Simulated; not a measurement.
# The false plateau in GW convergence: AlAs (F-43m)

Can the band sum of G0W0 be converged at a fixed screening cutoff? A test on AlAs (F-43m).

Main program and level: unnamed code; G0W0 on PBE, plane waves, PAW; PAW set soft_1.

### Step 1. The structure

The structure is cubic, space group F-43m (No. 216). Conventional cell: a = 5.661 Å, b = 5.661 Å, c = 5.661 Å, α = 90.00°, β = 90.00°, γ = 90.00°. Nearest to Al lie 4 As at 2.45 Å. Nearest to As lie 4 Al at 2.45 Å. Farther neighbours are not listed.

The cell and positions come from the Crystallography Open Database and are kept as given unless a step says otherwise.

### Step 2. 36 empty bands, screening to 50 eV

Now the one-shot GW correction: screening in the RPA, then the self-energy of the levels asked for. This step takes PAW set soft_1 files.

input.yaml reads:

```yaml
crystal:
  lattice:
    - [0.0, 2.8304, 2.8304]
    - [2.8304, 0.0, 2.8304]
    - [2.8304, 2.8304, 0.0]
  atoms:
    - { symbol: Al, position: [0.0, 0.0, 0.0] }
    - { symbol: As, position: [0.25, 0.25, 0.25] }
kpoints:
  mp_grid: { grid: [6, 6, 6] }
hamiltonian:
  xc: pbe
  pseudopotentials: { kind: paw, paw: { folder: soft_1 } }
scf:
  occupations: { method: fixed }
gw:
  n_empty_bands: 36
  ecut_chi: 50
  qp_bands: [v2, c2]
  qp_kpoints: band_edges
  screening: { model: contour_deformation }
```

The run is started by

```
dft run input.yaml --threads 3 --pin off --max-ram 92160MiB --backend cuda --events-out ev --progress --plain --runs-dir out --devices 1 --max-vram 13GiB
```

Numbers of over 12 decimals in the logs are rounded to 6 here.

What it wrote:

```text
GPUs: using 1 of 1 available (devices: 1).
Engine: dft, x86_64-unknown-linux-gnu
Pseudopotentials: kind: paw
Pseudopotential: Al, paw, valence charge 3, recommended cutoff 420 eV (normal), soft_1/Al.paw
Pseudopotential: As, paw, valence charge 15, recommended cutoff 420 eV (normal), soft_1/As.paw
Functional definition: PBE
  parameter kappa = 0.804
  parameter beta = 0.066725
  exchange = pbe_x(kappa = kappa, mu = beta*pi^2/3)
  correlation = pbe_c(beta = beta)
device memory: the entry about to start is reckoned to put 0.5 GiB on a device that reports 37.1 GiB free (of which the cap on the GPU budget leaves the run 13.0 GiB)
GPU FFT provider: cuFFT
GPU libraries: cuBLAS 13.8.2, cuFFT 12.4.0, cuSOLVER 12.3.4
Crystal: 2 atoms, lattice volume = 45.350 Å³
Basis set: ecut = 420 eV, 893 PW (Γ)
Bands: 13, of which v1, the nominal top of the filled ones, is band 9 counted from 1 (8 counted from 0)
Symmetry: 24 space group operations
Space group: F-43m (ITA 216), of the structure as read, at distance tolerance 3.6e-5 Å
k-points: 16 of 216 (time reversal used)
Non-local potential: Al, projectors of the file, l = 0: 2, l = 1: 2, l = 2: 1
Non-local potential: As, projectors of the file, l = 0: 2, l = 1: 2, l = 2: 3, l = 3: 1
PAW form: soft (Blöchl's): semilocal exchange-correlation on the pseudo side does not see the compensation charge
PAW one-centre angular grid: Al, 110 points (default); XC on 64 Gauss nodes
PAW one-centre angular grid: As, 590 points (default); XC on 64 Gauss nodes
Initial density: superposition of atomic densities (chi_scale 0.1, normalization cell, long waves kept (reshape's long-wave potential 0.00 eV rms))
Initial wavefunctions: pseudopotential atomic-orbital guess
GPU buffer pool allocated for 19683 grid points (all kernels)
GPU transforms: local potential and band sums: pruned to the plane-wave sphere, on 25×27×27
Functional: x = pbe(κ = 0.804, μ = 0.219515), c = pbe(β = 0.066725)
SCF iter   1: F=—  HF=-5394.730708 eV  |F-HF|=—  |Δ(HF+E_count)|=         —  Δρ=3.67e-2  dr2=6.87e-1  ethr=3.10e-3  ⟨swp⟩=4.0  Hψ=1075  notcnv=0  defer=24
preconditioner: auto → none  [insulator: Δε(μ)=1.808 eV  Ē_g=10.100 eV  n_scr=14 (ndim 8)  ℏωp=15.6 eV  f_vac=0.000  ε∞_Penn≈3.4]
SCF iter   2: F=—  HF=-5394.611257 eV  |F-HF|=—  |Δ(HF+E_count)|=   1.19e-1  Δρ=1.68e-2  dr2=9.56e-2  ethr=3.10e-3  ⟨swp⟩=2.1  Hψ=382  notcnv=0  defer=25
SCF iter   3: F=—  HF=-5394.602256 eV  |F-HF|=—  |Δ(HF+E_count)|=   9.00e-3  Δρ=4.20e-3  dr2=9.15e-3  ethr=5.31e-4  ⟨swp⟩=3.0  Hψ=390  notcnv=0  defer=26
SCF iter   4: F=—  HF=-5394.599574 eV  |F-HF|=—  |Δ(HF+E_count)|=   2.68e-3  Δρ=8.35e-4  dr2=1.65e-4  ethr=5.08e-5  ⟨swp⟩=2.0  Hψ=389  notcnv=0  defer=27
SCF iter   5: F=—  HF=-5394.599623 eV  |F-HF|=—  |Δ(HF+E_count)|=   4.94e-5  Δρ=1.97e-4  dr2=6.97e-6  ethr=9.18e-7  ⟨swp⟩=2.2  Hψ=291  notcnv=0  defer=27
SCF iter   6: F=—  HF=-5394.599630 eV  |F-HF|=—  |Δ(HF+E_count)|=   6.57e-6  Δρ=2.27e-5  dr2=1.22e-7  ethr=3.87e-8  ⟨swp⟩=2.2  Hψ=259  notcnv=0
SCF iter   7: F=-5394.599630 eV  HF=-5394.599630 eV  |F-HF|=4.75e-10  |Δ(HF+E_count)|=   1.85e-7  Δρ=1.63e-6  dr2=1.32e-9  ethr=5.56e-10  ⟨swp⟩=4.6  Hψ=893  notcnv=0
SCF 1 converged in 7 iterations: F = -5394.599630 eV  dr2 = 1.32e-9
[...]
device memory: the entry about to start is reckoned to put 0.5 GiB on a device that reports 37.1 GiB free (of which the cap on the GPU budget leaves the run 13.0 GiB)
NSCF: frozen V_eff on 16 k-points, pencils in batches of 32, up to order 52
[...]
device memory: the entry about to start is reckoned to put 1.2 GiB on a device that reports 37.1 GiB free (of which the cap on the GPU budget leaves the run 13.0 GiB)
NSCF: frozen V_eff on 16 k-points
G₀W₀ screening: q 1/16
[... further progress lines ...]
device memory: the entry about to start is reckoned to put 0.3 GiB on a device that reports 35.0 GiB free (of which the cap on the GPU budget leaves the run 13.0 GiB)
NSCF: frozen V_eff on 1 k-points
device memory: the entry about to start is reckoned to put 0.3 GiB on a device that reports 35.0 GiB free (of which the cap on the GPU budget leaves the run 13.0 GiB)
NSCF: frozen V_eff on 1 k-points
SCF converged after 7 iterations
Free energy (F): -5394.599630 eV
Harris-Foulkes:  -5394.599630 eV  (|F-HF|=4.75e-10)
Internal energy: -5394.599630 eV  (E = F + TS)
E sigma→0 (E₀):  -5394.599630 eV
Fermi energy:    6.114961 eV
--- Per-component energies (eV) ---
  E_band       = -270.862651
  E_kinetic    = 121.029889
  E_local      = -2380.035470  (includes V_loc(G=0)·N_el)
  E_nonlocal   = -383.160172
  E_hartree    = 1295.267474
  E_xc         = -108.382181
  E_vxc        = -103.297438  (∫ρ·V_xc dr)
  E_paw        = -2482.983106  (= ΣΔE_a)
  E_vpaw       = -115.932888  (= ΣTr[D̂ρ^β])
  E_aug_tail   = -0.000005  (compensation charges beyond the density's cutoff)
  E_ewald      = -1456.336059
  E_smearing   = -0.000000  (= −TS)
  E_closure    = 0.000000  (closes the sum)
  Σ components = -5394.599630   (vs F -5394.599630, Δ=0.00e0)
--- Band table (eV; the first three rows and the last of 16) ---
  k-point 0: bands = [... 5 lower, -5.7466, 6.1150, 6.1150, 6.1150, 8.1705, 10.4150, 10.4150, 10.4150]
  k-point 1: bands = [... 5 lower, -5.4790, 4.0229, 5.8533, 5.8533, 8.9453, 10.8499, 10.8499, 11.3152]
  k-point 2: bands = [... 5 lower, -4.8022, 1.6315, 5.4545, 5.4545, 8.4900, 10.9857, 10.9857, 13.6177]
  k-point 15: bands = [... 5 lower, -3.7596, 0.9326, 3.1876, 3.4353, 9.2899, 10.2371, 13.2428, 13.9531]
--- G₀W₀: contour deformation, 6 samples at zero and on the imaginary axis and 2 off it, 216 q-points, 36 empty bands' worth ---
  eigenvalues of the whole cell's RPA ε∞ on this k-mesh (on a slab, of 1 + 4πα/V) = 10.3734, 10.3734, 10.3734; static W/v taken at q = 0 is 0.096401
  bands read: the sum over 45 bands ends inside a degenerate multiplet in 2 slots, whose members it reads at an even weight; the widest, k=1: bands 45 to 46 (counted from 1) at 1/2 each
  gw.qp_kpoints: band_edges: 9 of 16 stored k-points solved, in 1 pass; an edge of the gap read off the rows below is read off those points alone
    valence top: of the k-points left out ik 7 came nearest to being solved in a further pass, in band 9 (counted from 1, as in the quasiparticle table): it holds the edge there only if its correction is more favourable than any solved in that band by at least 0.877 eV; those differ by 0.218 eV
    conduction bottom: of the k-points left out ik 10 came nearest to being solved in a further pass, in band 10 (counted from 1, as in the quasiparticle table): it holds the edge there only if its correction is more favourable than any solved in that band by at least 0.657 eV; those differ by 0.550 eV
    ik  band        ε_KS         Σx   Σc(E_QP)       V_xc       Z   E_QP_lin       E_QP  E_QP is
     0     8      6.1150   -15.7604     1.6819   -13.9383  0.7749     5.9745     5.9748  root
     0     9      6.1150   -15.7604     1.6819   -13.9383  0.7749     5.9745     5.9748  root
     0    10      8.1705    -9.6608    -3.4736   -13.8774  0.7852     8.9199     8.9134  root
     0    11     10.4150    -6.6754    -4.0457   -11.2063  0.7658    10.9042    10.9001  root
     1     8      5.8533   -15.6525     1.7349   -13.7492  0.7724     5.6846     5.6850  root
     1     9      5.8533   -15.6525     1.7349   -13.7492  0.7724     5.6846     5.6850  root
     1    10      8.9453    -8.5108    -3.6181   -12.7489  0.7799     9.5702     9.5653  root
     1    11     10.8499    -6.6583    -4.1762   -11.3340  0.7596    11.3540    11.3494  root
     2     8      5.4545   -15.6494     1.8747   -13.5643  0.7682     5.2436     5.2442  root
     2     9      5.4545   -15.6494     1.8747   -13.5643  0.7682     5.2436     5.2442  root
     2    10      8.4900    -7.9961    -3.5321   -12.0607  0.7832     9.0260     9.0226  root
     2    11     10.9857    -6.0529    -4.2131   -10.7151  0.7612    11.4384    11.4348  root
     3     8      5.2935   -15.6829     1.9403   -13.5164  0.7665     5.0667     5.0673  root
     3     9      5.2935   -15.6829     1.9403   -13.5164  0.7665     5.0667     5.0673  root
[...]
9    11      9.1214    -6.2697    -3.6656   -10.2911  0.7839     9.4788     9.4772  root
    12     8      3.9487   -15.3626     2.3878   -12.6169  0.7489     3.5885     3.5907  root
    12     9      3.9487   -15.3626     2.3878   -12.6169  0.7489     3.5885     3.5907  root
    12    10      7.5569    -5.5225    -3.4143    -9.1299  0.7902     7.7504     7.7500  root
    12    11      8.4168    -6.5275    -3.4596   -10.3137  0.7875     8.7446     8.7434  root
```

Wall time 8.8 s (1 × NVIDIA H100 80GB HBM3 (shared by 6 runs) with 3 threads of AMD EPYC 7R13 (Zen 3), shared host); peak memory 0.99 GiB.

The column dr2 measures how far the density is from self-consistency, as an energy; F and HF (Harris–Foulkes) agree once it is small.

This step gave:

| Quantity | Value |
| --- | --- |
| bands summed | 45 |
| RPA ε∞ on this mesh (eigenvalues) | 10.37, 10.37, 10.37 |
| plane waves in the screening matrix | 27 |
| q-points in the mesh | 216 |
| G0W0 gap on the mesh | 1.775 eV |
| k of the valence top | 0, 0, 0 |
| k of the conduction bottom | 0, -0.5, -0.5 |
| starting gap on the mesh | 1.442 eV |
| Z at the valence top | 0.7749 |
| Z at the conduction bottom | 0.7902 |
| least direct G0W0 gap on the computed points | 2.939 eV |

The gap on the mesh goes from 1.44 eV to 1.78 eV, a correction of +0.33 eV. Between the two edge states, bare exchange in place of the xc potential would open the gap by 5.43 eV, and correlation takes back 5.10 eV.

### Step 3. 189 empty bands, screening to 50 eV

input.yaml, as its differences from that of step 2:

```diff
@@ -16,3 +16,3 @@
 gw:
-  n_empty_bands: 36
+  n_empty_bands: 189
   ecut_chi: 50
```

What it wrote:

```text
GPUs: using 1 of 1 available (devices: 1).
[...]
GPU FFT provider: cuFFT
GPU libraries: cuBLAS 13.8.2, cuFFT 12.4.0, cuSOLVER 12.3.4
Crystal: 2 atoms, lattice volume = 45.350 Å³
Basis set: ecut = 420 eV, 893 PW (Γ)
Bands: 13, of which v1, the nominal top of the filled ones, is band 9 counted from 1 (8 counted from 0)
Symmetry: 24 space group operations
[...]
k-points: 16 of 216 (time reversal used)
[...]
1    11     10.8499    -6.6583    -4.3715   -11.3340  0.7594    11.1557    11.1541  root
[...]
12     8      3.9487   -15.3626     2.2287   -12.6169  0.7492     3.4269     3.4317  root
    12     9      3.9487   -15.3626     2.2287   -12.6169  0.7492     3.4269     3.4317  root
    12    10      7.5569    -5.5225    -3.5730    -9.1299  0.7899     7.5913     7.5913  root
    12    11      8.4168    -6.5275    -3.6326   -10.3137  0.7872     8.5706     8.5703  root
[key lines of the parts left out:]
SCF converged after 7 iterations
Free energy (F): -5394.599630 eV
Fermi energy:    6.114961 eV
```

Wall time 17 s (1 × NVIDIA H100 80GB HBM3 (shared by 6 runs) with 3 threads); peak memory 1.1 GiB.

Numbers from this step:

| Quantity | Value |
| --- | --- |
| bands summed | 198 |
| RPA ε∞ on this mesh (eigenvalues) | 10.38, 10.38, 10.38 |
| plane waves in the screening matrix | 27 |
| G0W0 gap on the mesh | 1.820 eV |
| k of the valence top | 0, 0, 0 |
| k of the conduction bottom | 0, -0.5, -0.5 |
| starting gap on the mesh | 1.442 eV |
| least direct G0W0 gap on the computed points | 2.934 eV |

Against the run with 6×6×6 mesh, 36 empty bands, screening to 50 eV, PAW set soft_1 files, the gap moves by +0.05 eV.

### Step 4. 102 empty bands, screening to 100 eV

Another rung: the empty bands reach about as high as the screening cutoff, so the two stay in balance.

input.yaml, as its differences from that of step 3:

```diff
@@ -16,4 +16,4 @@
 gw:
-  n_empty_bands: 189
-  ecut_chi: 50
+  n_empty_bands: 102
+  ecut_chi: 100
   qp_bands: [v2, c2]
```

What it wrote:

```text
GPUs: using 1 of 1 available (devices: 1).
[...]
GPU FFT provider: cuFFT
GPU libraries: cuBLAS 13.8.2, cuFFT 12.4.0, cuSOLVER 12.3.4
Crystal: 2 atoms, lattice volume = 45.350 Å³
Basis set: ecut = 420 eV, 893 PW (Γ)
Bands: 13, of which v1, the nominal top of the filled ones, is band 9 counted from 1 (8 counted from 0)
Symmetry: 24 space group operations
[...]
k-points: 16 of 216 (time reversal used)
[...]
1    11     10.8499    -6.6583    -4.4215   -11.3340  0.7580    11.1053    11.1041  root
[...]
12     8      3.9487   -15.3626     2.0720   -12.6169  0.7459     3.2665     3.2750  root
    12     9      3.9487   -15.3626     2.0720   -12.6169  0.7459     3.2665     3.2750  root
    12    10      7.5569    -5.5225    -3.5796    -9.1299  0.7895     7.5848     7.5848  root
    12    11      8.4168    -6.5275    -3.6609   -10.3137  0.7861     8.5422     8.5420  root
[key lines of the parts left out:]
SCF converged after 7 iterations
Free energy (F): -5394.599630 eV
Fermi energy:    6.114961 eV
```

The job ended after 17 s (1 × NVIDIA H100 80GB HBM3 (shared by 6 runs) with 3 threads; peak memory 1.1 GiB; 18 s of CPU time).

The G0W0 gap on the mesh is 2.030 eV.

### Step 5. 535 empty bands, screening to 100 eV

input.yaml, as its differences from that of step 4:

```diff
@@ -16,3 +16,3 @@
 gw:
-  n_empty_bands: 102
+  n_empty_bands: 535
   ecut_chi: 100
```

What it wrote:

```text
GPUs: using 1 of 1 available (devices: 1).
[...]
GPU FFT provider: cuFFT
GPU libraries: cuBLAS 13.8.2, cuFFT 12.4.0, cuSOLVER 12.3.4
Crystal: 2 atoms, lattice volume = 45.350 Å³
Basis set: ecut = 420 eV, 893 PW (Γ)
Bands: 13, of which v1, the nominal top of the filled ones, is band 9 counted from 1 (8 counted from 0)
Symmetry: 24 space group operations
[...]
k-points: 16 of 216 (time reversal used)
[...]
1    11     10.8499    -6.6583    -4.4921   -11.3340  0.7582    11.0342    11.0336  root
[...]
12     8      3.9487   -15.3626     1.9948   -12.6169  0.7463     3.1871     3.1979  root
    12     9      3.9487   -15.3626     1.9948   -12.6169  0.7463     3.1871     3.1979  root
    12    10      7.5569    -5.5225    -3.6374    -9.1299  0.7897     7.5269     7.5269  root
    12    11      8.4168    -6.5275    -3.7231   -10.3137  0.7863     8.4800     8.4799  root
[key lines of the parts left out:]
SCF converged after 7 iterations
Free energy (F): -5394.599630 eV
Fermi energy:    6.114961 eV
```

The job ended after 23 s (1 × NVIDIA H100 80GB HBM3 (shared by 6 runs) with 3 threads; peak memory 1.4 GiB; 28 s of CPU time).

The G0W0 gap on the mesh is 2.077 eV.

### Step 6. 36 empty bands, screening to 150 eV

input.yaml, as its differences from that of step 5:

```diff
@@ -16,4 +16,4 @@
 gw:
-  n_empty_bands: 535
-  ecut_chi: 100
+  n_empty_bands: 36
+  ecut_chi: 150
   qp_bands: [v2, c2]
```

What it wrote:

```text
GPUs: using 1 of 1 available (devices: 1).
[...]
GPU FFT provider: cuFFT
GPU libraries: cuBLAS 13.8.2, cuFFT 12.4.0, cuSOLVER 12.3.4
Crystal: 2 atoms, lattice volume = 45.350 Å³
Basis set: ecut = 420 eV, 893 PW (Γ)
Bands: 13, of which v1, the nominal top of the filled ones, is band 9 counted from 1 (8 counted from 0)
Symmetry: 24 space group operations
[...]
k-points: 16 of 216 (time reversal used)
[...]
1    11     10.8499    -6.6583    -4.1745   -11.3340  0.7590    11.3558    11.3511  root
[...]
12     8      3.9487   -15.3626     2.3287   -12.6169  0.7466     3.5286     3.5317  root
    12     9      3.9487   -15.3626     2.3287   -12.6169  0.7466     3.5286     3.5317  root
    12    10      7.5569    -5.5225    -3.3864    -9.1299  0.7902     7.7784     7.7779  root
    12    11      8.4168    -6.5275    -3.4435   -10.3137  0.7870     8.7608     8.7595  root
[key lines of the parts left out:]
SCF converged after 7 iterations
Free energy (F): -5394.599630 eV
Fermi energy:    6.114961 eV
```

Elapsed: 9.6 s, on 1 × NVIDIA H100 80GB HBM3 (shared by 6 runs) with 3 threads; peak memory 1.1 GiB.

The G0W0 gap on the mesh is 1.901 eV.

### Step 7. 189 empty bands, screening to 150 eV

input.yaml, as its differences from that of step 6:

```diff
@@ -16,3 +16,3 @@
 gw:
-  n_empty_bands: 36
+  n_empty_bands: 189
   ecut_chi: 150
```

What it wrote:

```text
GPUs: using 1 of 1 available (devices: 1).
[...]
GPU FFT provider: cuFFT
GPU libraries: cuBLAS 13.8.2, cuFFT 12.4.0, cuSOLVER 12.3.4
Crystal: 2 atoms, lattice volume = 45.350 Å³
Basis set: ecut = 420 eV, 893 PW (Γ)
Bands: 13, of which v1, the nominal top of the filled ones, is band 9 counted from 1 (8 counted from 0)
Symmetry: 24 space group operations
[...]
k-points: 16 of 216 (time reversal used)
[...]
1    11     10.8499    -6.6583    -4.4927   -11.3340  0.7579    11.0335    11.0330  root
[...]
12     8      3.9487   -15.3626     1.9643   -12.6169  0.7457     3.1556     3.1674  root
    12     9      3.9487   -15.3626     1.9643   -12.6169  0.7457     3.1556     3.1674  root
    12    10      7.5569    -5.5225    -3.6334    -9.1299  0.7895     7.5309     7.5309  root
    12    11      8.4168    -6.5275    -3.7190   -10.3137  0.7860     8.4841     8.4840  root
[key lines of the parts left out:]
SCF converged after 7 iterations
Free energy (F): -5394.599630 eV
Fermi energy:    6.114961 eV
```

The job ended after 17 s (1 × NVIDIA H100 80GB HBM3 (shared by 6 runs) with 3 threads; peak memory 1.2 GiB; 22 s of CPU time).

The G0W0 gap on the mesh is 2.123 eV.

(Part 1 of 2 ends here.)

[Paths, hosts, dates, memory and timing lines, banners, echoed tables and standing remarks are left out of the program output.]

[Logs are printed without paths, hosts, clocks, repeated set-up lines and the standing remarks that a program may print on its own settings, such as how far it seeks lower states.]

[Runs of the session that timed out or met a known fault of the program may be left out.]

[Cells called generated may have been cut or substituted from an entry of the Crystallography Open Database or the Materials Project.]

[Hosts, paths, dates, database ids (printed as entryN), source tags and the programs' standing remarks are cut or masked in the printed files.]
